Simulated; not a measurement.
## BiP (model structure): what the settings do to the optical spectrum

How far do the settings move the optical read-outs of BiP (model structure)? The cell was made here by substitution or stacking, whether or not such a phase is known.

Main program and level: unnamed code; DFT, PBE, plane-wave PAW, default files, scalar-relativistic, independent-particle optical response without local fields.

## (1) The structure

The cell holds 2 atoms: 1 Bi and 1 P. Its edges and angles: a = 4.111 Å, b = 4.111 Å, c = 26.508 Å, α = 90.0°, β = 90.0°, γ = 60.0°. All As replaced by Bi in a single layer of AsP. Vacuum lies along c. The height across the vacuum is the one that the program set for its solve, not the one typed.

## (2) Relaxation

The structure was built or cut out here, so it is relaxed before any spectrum is computed.

This step: DFT, PBE, plane-wave PAW, default files, scalar-relativistic, relaxation.

File input.yaml:

```yaml
crystal:
  lattice:
    - [4.11086355, 0.0, 0.0]
    - [2.05543178, 3.56011227, 0.0]
    - [0.0, 0.0, 17.21363121]
  atoms:
    - { symbol: Bi, position: [0.66666667, 0.66666667, 0.53932318] }
    - { symbol: P, position: [0.0, 0.0, 0.46067682] }
  periodic: [true, true, false]
kpoints:
  mp_grid: { grid: [8, 8, 1] }
scf:
  occupations: { method: fermi_dirac, width: 0.05 }
hamiltonian:
  xc: pbe
  pseudopotentials: { kind: paw }
output:
  forces: true
  stress: true
relax:
  f_tol: 0.02
  max_steps: 50
  cell: {}
```

Run with:

```bash
> dft run input.yaml --threads 4 --pin off --max-ram 8192MiB --backend cpu --events-out ev --progress --plain --runs-dir out
```

Numbers of over 12 decimals in the logs are rounded to 6 here.

What it wrote:

```text
[...]
--- Relaxed structure (6 steps of the walk, 6 accepted, 1 SCFs on fresh bases) ---
  F+E_penalty+E_count = -13151.76795105 eV   max|allowed force component| = 2.754e-3 eV/Å   (the final SCF, on the basis selected at the relaxed cell)
  cell:  # Å, volume = 345.9991 Å³
    - [3.882282, -2.726235776086349e-9, 0]
    - [1.941141, 3.362155, 0]
    - [0, 0, 26.507579]
  atoms:
    - { symbol: Bi, position: [0.666667, 0.666667, 0.352509] }
    - { symbol: P, position: [1.079383514545138e-17, 0, 0.296877] }
[key lines of the parts left out:]
SCF converged after 8 iterations
Free energy (F): -13151.767951 eV
Fermi energy:    -4.472930 eV
P = ½ c Tr σ = -0.0217 N/m
```

Run time: 6.3 s. Hardware: 4 threads of Intel Xeon 6975P-C (Granite Rapids), shared host; peak memory 0.63 GiB.

With the open boundary the program solves in a cell lengthened to 26.5 Å along the normal; volumes below are of that cell.

Relaxation path:

| step | energy less that of the first step (eV) | largest force component (eV/Å) | volume (Å³) |
| --- | --- | --- | --- |
| 1 | 0.0000 | 0.3283 | 387.94 |
| 2 | -0.0139 | 1.3076 | 359.46 |
| 3 | -0.1020 | 0.3019 | 362.67 |
| 4 | -0.1248 | 0.0168 | 353.05 |
| 5 | -0.1287 | 0.0148 | 348.19 |
| 6 | -0.1292 | 0.0032 | 346.00 |
| 7* | -0.1283 | 0.0028 | 346.00 |

Relaxation steps marked * repeat the geometry before them on a plane-wave basis chosen anew for their cell, so energy and pressure can jump there.

The run keeps the 6 symmetry operations that it works with, so distortions that break them were not tested.

| cell as run | before | after | change |
| --- | --- | --- | --- |
| a (Å) | 4.111 | 3.882 | -5.6 % |
| b (Å) | 4.111 | 3.882 | -5.6 % |

The atoms that moved most (Å, along periodic axes as changes of fractional coordinates times the final cell, across vacuum about the mean position):

| atom | dx | dy | dz | length |
| --- | --- | --- | --- | --- |
| Bi1 | 0.000 | 0.000 | 0.060 | 0.060 |
| P2 | 0.000 | 0.000 | -0.060 | 0.060 |

Final coordinates:

```
Bi P
1.0
     3.88228    0.00000    0.00000
     1.94114    3.36216    0.00000
     0.00000    0.00000   26.50758
Bi P
1 1
Direct
  0.66667 0.66667 0.35251
  0.00000 0.00000 0.29688
```

The relaxation ends with a largest force component of 0.0028 eV/Å.

## (3) Spectrum

With the density converged, the vertical transitions are summed over the zone.

This step: DFT, PBE, plane-wave PAW, default files, scalar-relativistic, independent-particle optical response without local fields.

File input.yaml:

```yaml
crystal:
  lattice:
    - [3.8822823017, -2.7e-09, 0.0]
    - [1.9411411532, 3.3621550966, 0.0]
    - [0.0, 0.0, 26.5075788741]
  atoms:
    - { symbol: Bi, position: [0.6666666667, 0.6666666667, 0.3525086418] }
    - { symbol: P, position: [0.0, 0.0, 0.2968766262] }
  periodic: [true, true, false]
kpoints:
  mp_grid: { grid: [8, 8, 1] }
scf:
  occupations: { method: fixed }
hamiltonian:
  xc: pbe
  pseudopotentials: { kind: paw }
output:
  optics:
    e_range: [0, 10]
    de: 0.05
    sigma: 0.15
    nscf_kmesh: { grid: [15, 15, 1] }
    bands: { spectra_wanted_up_to: 10 }
```

What it wrote:

```text
[...]
Crystal: 2 atoms, lattice volume = 345.999 Å³
Basis set: ecut = 420 eV, 6809 PW (Γ)
Bands: 14, of which v1, the nominal top of the filled ones, is band 10 counted from 1 (9 counted from 0)
[...]
k-points: 10 of 64 (time reversal used)
[...]
SCF 1 converged in 10 iterations: F = -13151.767984 eV  dr2 = 4.14e-12
[...]
SCF converged after 10 iterations
Free energy (F): -13151.767984 eV
[...]
Fermi energy:    -5.210545 eV
[...]
(head of the table of spectra)
# eps_inf(xx yy zz) = 3.717654 3.717654 2.116200
# eps_inf_bands = all
# eps_inf_summed_bands(xx yy zz) = 3.694814 3.694814 2.092696
# eps_inf_completed(xx yy zz) = 3.717654 3.717654 2.116200
# k_sum = mesh_cells
# eps2_relative_error = 0.0004
# eps_inf_relative_error = 0.0039
# f_sum_n_eff(xx yy zz) = 11.649290 11.649290 11.574962 of n_electrons = 20.000000
# f_sum_n_eff_momentum_only(xx yy zz) = 9.779099 9.779099 9.719200
# n_bands = 40
# n_bands_set_by = photon_energy
# valid_up_to_ev = 14.633128
# evaluated_top_ev = 40.350000
# all_electron_strengths = true
# band_completion = completed
# lanczos_steps = 8
# wanted_up_to_ev = 10.000000
# change_inside_cells = 0.0005 (estimated)
```

The job ended after 14 s (4 threads; peak memory 1.2 GiB).

Read-outs, printed or worked out from the files:

| Quantity | Value |
| --- | --- |
| static polarisability along x | 5.733 Å |
| onset (0.5 % absorbance, or the direct gap if higher) | 1.448 eV |
| strongest absorbance peak | 3.470 eV |
| peak absorbance | 18.40 % |
| least direct gap on the mesh | 1.448 eV |
| bands summed | 40 |
| spectra valid up to | 14.63 eV |
| program's estimate of the k-sum error in Im epsilon | 0.04 % |
| electrons in the f-sum | 11.65 |

The absorbance of the free sheet, E ∥ x or y has structure finer than the step of the table below, so its rows give means over 0.25 eV, whole bins alone (the curve runs from 0 to 10 eV). Peaks (eV: height): 2.600: 17.9, 3.450: 18.4, 7.250: 5.44.

Absorbance of the free sheet, E ∥ x or y against photon energy; means over each step:

| photon energy (eV) | absorbance of the free sheet, E ∥ x or y (%) |
| --- | --- |
| 1.00 | 5.0e-4 |
| 1.25 | 0.177 |
| 1.50 | 1.80 |
| 1.75 | 3.06 |
| 2.00 | 5.79 |
| 2.25 | 8.48 |
| 2.50 | 15.1 |
| 2.75 | 15.4 |
| 3.00 | 12.6 |
| 3.25 | 14.8 |
| 3.50 | 17.7 |
| 3.75 | 14.3 |
| 4.00 | 13.4 |
| 4.25 | 14.4 |
| 4.50 | 11.8 |
| 4.75 | 12.1 |
| 5.00 | 11.3 |
| 5.25 | 8.57 |
| 5.50 | 6.66 |
| 5.75 | 4.24 |
| 6.00 | 2.95 |
| 6.25 | 3.60 |
| 6.50 | 3.12 |
| 6.75 | 2.74 |
| 7.00 | 3.81 |
| 7.25 | 5.25 |
| 7.50 | 4.35 |
| 7.75 | 3.72 |
| 8.00 | 3.79 |
| 8.25 | 3.61 |
| 8.50 | 2.78 |
| 8.75 | 2.94 |
| 9.00 | 3.01 |
| 9.25 | 3.95 |
| 9.50 | 4.30 |
| 9.75 | 3.38 |

## (4) Scissors of 0.8 eV

The gap is opened by hand; the transitions move up and the static response falls.

Changes to input.yaml since step 3:

```diff
@@ -21,2 +21,3 @@
     sigma: 0.15
+    scissors: 0.8
     nscf_kmesh: { grid: [15, 15, 1] }
```

What it wrote:

```text
[...]
Crystal: 2 atoms, lattice volume = 345.999 Å³
Basis set: ecut = 420 eV, 6809 PW (Γ)
Bands: 14, of which v1, the nominal top of the filled ones, is band 10 counted from 1 (9 counted from 0)
[...]
k-points: 10 of 64 (time reversal used)
[...]
SCF 1 converged in 10 iterations: F = -13151.767984 eV  dr2 = 4.14e-12
[...]
SCF converged after 10 iterations
Free energy (F): -13151.767984 eV
[...]
Fermi energy:    -5.210545 eV
[...]
(head of the table of spectra)
# eps_inf(xx yy zz) = 3.147932 3.147932 1.966565
# eps_inf_bands = all
# eps_inf_summed_bands(xx yy zz) = 3.124040 3.124040 1.941904
# eps_inf_completed(xx yy zz) = 3.147932 3.147932 1.966565
# k_sum = mesh_cells
# eps2_relative_error = 0.0004
# eps_inf_relative_error = 0.0040
# f_sum_n_eff(xx yy zz) = 11.382309 11.382309 11.294929 of n_electrons = 20.000000
# f_sum_n_eff_momentum_only(xx yy zz) = 9.634455 9.634455 9.576531
# n_bands = 36
# n_bands_set_by = photon_energy
# valid_up_to_ev = 14.228492
# evaluated_top_ev = 39.500000
# all_electron_strengths = true
# band_completion = completed
# lanczos_steps = 8
# wanted_up_to_ev = 10.000000
# change_inside_cells = 0.0005 (estimated)
```

Run time: 13 s. Hardware: 4 threads; peak memory 1.2 GiB; 49 s of CPU time.

Read-outs, printed or worked out from the files:

* static polarisability along x: 4.531 Å
* onset (0.5 % absorbance, or the direct gap if higher): 2.248 eV
* strongest absorbance peak: 3.402 eV
* peak absorbance: 21.98 %
* least direct gap on the mesh: 2.248 eV
* bands summed: 36
* spectra valid up to: 14.23 eV
* electrons in the f-sum: 11.38

The absorbance of the free sheet has structure finer than the step of the table below, so its rows give means over 0.5 eV, whole bins alone (the curve runs from 0 to 10 eV). Peaks (eV: height): base run 2.60: 17.9, 3.45: 18.4, 7.25: 5.44; scissors of 0.8 eV 3.40: 22.0, 4.25: 21.6, 8.05: 6.00.

The runs together. Table of absorbance of the free sheet by photon energy; means over each step:

| photon energy (eV) | base run (%) | scissors of 0.8 eV (%) |
| --- | --- | --- |
| 0.5 | 0 | 0 |
| 1.0 | 0.00689 | 0 |
| 1.5 | 1.68 | 0 |
| 2.0 | 5.65 | 0.370 |
| 2.5 | 14.1 | 4.24 |
| 3.0 | 13.2 | 10.8 |
| 3.5 | 16.6 | 19.0 |
| 4.0 | 13.7 | 17.3 |
| 4.5 | 12.4 | 18.0 |
| 5.0 | 11.1 | 16.0 |
| 5.5 | 6.57 | 13.6 |
| 6.0 | 3.24 | 10.4 |
| 6.5 | 3.12 | 5.40 |
| 7.0 | 3.90 | 3.78 |
| 7.5 | 4.41 | 3.23 |
| 8.0 | 3.78 | 5.28 |
| 8.5 | 2.97 | 4.28 |
| 9.0 | 3.17 | 3.90 |
| 9.5 | 4.12 | 3.12 |

The static polarisability goes from 5.73 to 4.53 Å, the least direct gap goes from 1.45 to 2.25 eV, the onset goes from 1.45 to 2.25 eV and the strongest peak goes from 3.47 to 3.40 eV, at about the same cost.

## (5) Biaxial strain, x +6.0 %, y +6.0 %

Deforming the cell changes overlaps and with them gaps and oscillator strengths.

input.yaml, the sections that differ from step 4:

```yaml
crystal:
  lattice:
    - [4.1152192398, -2.9e-09, 0.0]
    - [2.0576096224, 3.5638844024, 0.0]
    - [0.0, 0.0, 26.5075788741]
  atoms:
    - { symbol: Bi, position: [0.6666666667, 0.6666666667, 0.3525086418] }
    - { symbol: P, position: [0.0, 0.0, 0.2968766262] }
  periodic: [true, true, false]
output:
  optics:
    e_range: [0, 10]
    de: 0.05
    sigma: 0.15
    nscf_kmesh: { grid: [15, 15, 1] }
    bands: { spectra_wanted_up_to: 10 }
# kpoints, scf, hamiltonian: as in step 4
```

What it wrote:

```text
[...]
Crystal: 2 atoms, lattice volume = 388.765 Å³
Basis set: ecut = 420 eV, 7541 PW (Γ)
Bands: 14, of which v1, the nominal top of the filled ones, is band 10 counted from 1 (9 counted from 0)
[...]
k-points: 10 of 64 (time reversal used)
[...]
SCF 1 converged in 11 iterations: F = -13151.615844 eV  dr2 = 1.02e-12
[...]
SCF converged after 11 iterations
Free energy (F): -13151.615844 eV
[...]
Fermi energy:    -5.237392 eV
[...]
(head of the table of spectra)
# eps_inf(xx yy zz) = 3.868934 3.868934 2.130711
# eps_inf_bands = all
# eps_inf_summed_bands(xx yy zz) = 3.847922 3.847922 2.109229
# eps_inf_completed(xx yy zz) = 3.868934 3.868934 2.130711
# k_sum = mesh_cells
# eps2_relative_error = 0.0011
# eps_inf_relative_error = 0.0038
# f_sum_n_eff(xx yy zz) = 11.526462 11.526462 11.466425 of n_electrons = 20.000000
# f_sum_n_eff_momentum_only(xx yy zz) = 9.707776 9.707776 9.663900
# n_bands = 43
# n_bands_set_by = photon_energy
# valid_up_to_ev = 14.610370
# evaluated_top_ev = 39.600000
# all_electron_strengths = true
# band_completion = completed
# lanczos_steps = 8
# wanted_up_to_ev = 10.000000
# change_inside_cells = 0.0005 (estimated)
```

Elapsed: 16 s, on 4 threads; peak memory 1.4 GiB.

This step gave:

* static polarisability along x: 6.052 Å
* onset (0.5 % absorbance, or the direct gap if higher): 1.006 eV
* strongest absorbance peak: 3.284 eV
* peak absorbance: 18.86 %
* least direct gap on the mesh: 0.9215 eV
* bands summed: 43
* spectra valid up to: 14.61 eV
* program's estimate of the k-sum error in Im epsilon: 0.11 %
* electrons in the f-sum: 11.53

The atoms keep their fractional positions in the strained cell; they aren't relaxed.

The absorbance of the free sheet has structure finer than the step of the table below, so its rows give means over 0.5 eV, whole bins alone (the curve runs from 0 to 10 eV). Peaks (eV: height): base run 2.60: 17.9, 3.45: 18.4, 7.25: 5.44; biaxial strain, x +6.0 %, y +6.0 % 3.30: 18.8.

The runs together. Table of absorbance of the free sheet by photon energy; means over each step:

| photon energy (eV) | base run (%) | biaxial strain, x +6.0 %, y +6.0 % (%) |
| --- | --- | --- |
| 0.5 | 0 | 7.2e-5 |
| 1.0 | 0.00689 | 0.842 |
| 1.5 | 1.68 | 3.41 |
| 2.0 | 5.65 | 6.85 |
| 2.5 | 14.1 | 11.1 |
| 3.0 | 13.2 | 14.4 |
| 3.5 | 16.6 | 16.0 |
| 4.0 | 13.7 | 12.6 |
| 4.5 | 12.4 | 9.59 |
| 5.0 | 11.1 | 5.79 |
| 5.5 | 6.57 | 3.10 |
| 6.0 | 3.24 | 2.69 |
| 6.5 | 3.12 | 2.15 |
| 7.0 | 3.90 | 3.73 |
| 7.5 | 4.41 | 3.65 |
| 8.0 | 3.78 | 3.37 |
| 8.5 | 2.97 | 3.27 |
| 9.0 | 3.17 | 3.91 |
| 9.5 | 4.12 | 3.29 |

The static polarisability goes from 5.73 to 6.05 Å, the least direct gap goes from 1.45 to 0.921 eV, the onset goes from 1.45 to 1.01 eV and the strongest peak goes from 3.47 to 3.28 eV, at about the same cost.

## (6) The ladder

Times are for 4 threads of Intel Xeon 6975P-C (Granite Rapids), shared host. The runs compared:

| no. | run | least direct gap on the mesh (eV) | onset (0.5 % absorbance, or the direct gap if higher) (eV) | static polarisability along x (Å) | strongest absorbance peak (eV) | time | memory (GiB) |
| --- | --- | --- | --- | --- | --- | --- | --- |
| 1 | spectrum | 1.448 | 1.448 | 5.733 | 3.470 | 14 s | 1.2 |
| 2 | scissors of 0.8 eV | 2.248 | 2.248 | 4.531 | 3.402 | 13 s | 1.2 |
| 3 | biaxial strain, x +6.0 %, y +6.0 % | 0.9215 | 1.006 | 6.052 | 3.284 | 16 s | 1.4 |

## (7) What came out

| Property | Result |
| --- | --- |
| static polarisability along x | 5.73 Å |
| onset (0.5 % absorbance, or the direct gap if higher) | 1.45 eV |
| strongest absorbance peak | 3.47 eV |
| peak absorbance | 18.4 % |

**Reading.** The static polarisability moves most in “scissors of 0.8 eV” (-21 %) and “biaxial strain, x +6.0 %, y +6.0 %” (+6 %). Lines 0.15 eV wide carry a tail of absorption under the direct gap, past the threshold already at 1.35 eV. Across the runs of step 6 the least direct gap on the mesh runs from 0.921 eV (biaxial strain, x +6.0 %, y +6.0 %) to 2.25 eV (scissors of 0.8 eV). Excitons and phonon-assisted transitions are missing, and so are local fields; PBE gaps are as a rule too small, which pulls the onset down and the polarisability up, while the missing spin-orbit coupling works the other way with such heavy atoms. In the base run ε includes the program's bounded estimate of what the bands above those summed add. Spin-orbit coupling is left out although heavy atoms are present. In the base run the cell is 26.5 Å high, and the in-plane polarisability is (ε − 1) times that height over 4π; a run in another cell uses its own height.

[Logs are printed without paths, hosts, clocks, repeated set-up lines and the standing remarks that a program may print on its own settings, such as how far it seeks lower states.]

[Hosts, paths, dates, database ids (printed as entryN), source tags and the programs' standing remarks are cut or masked in the printed files.]
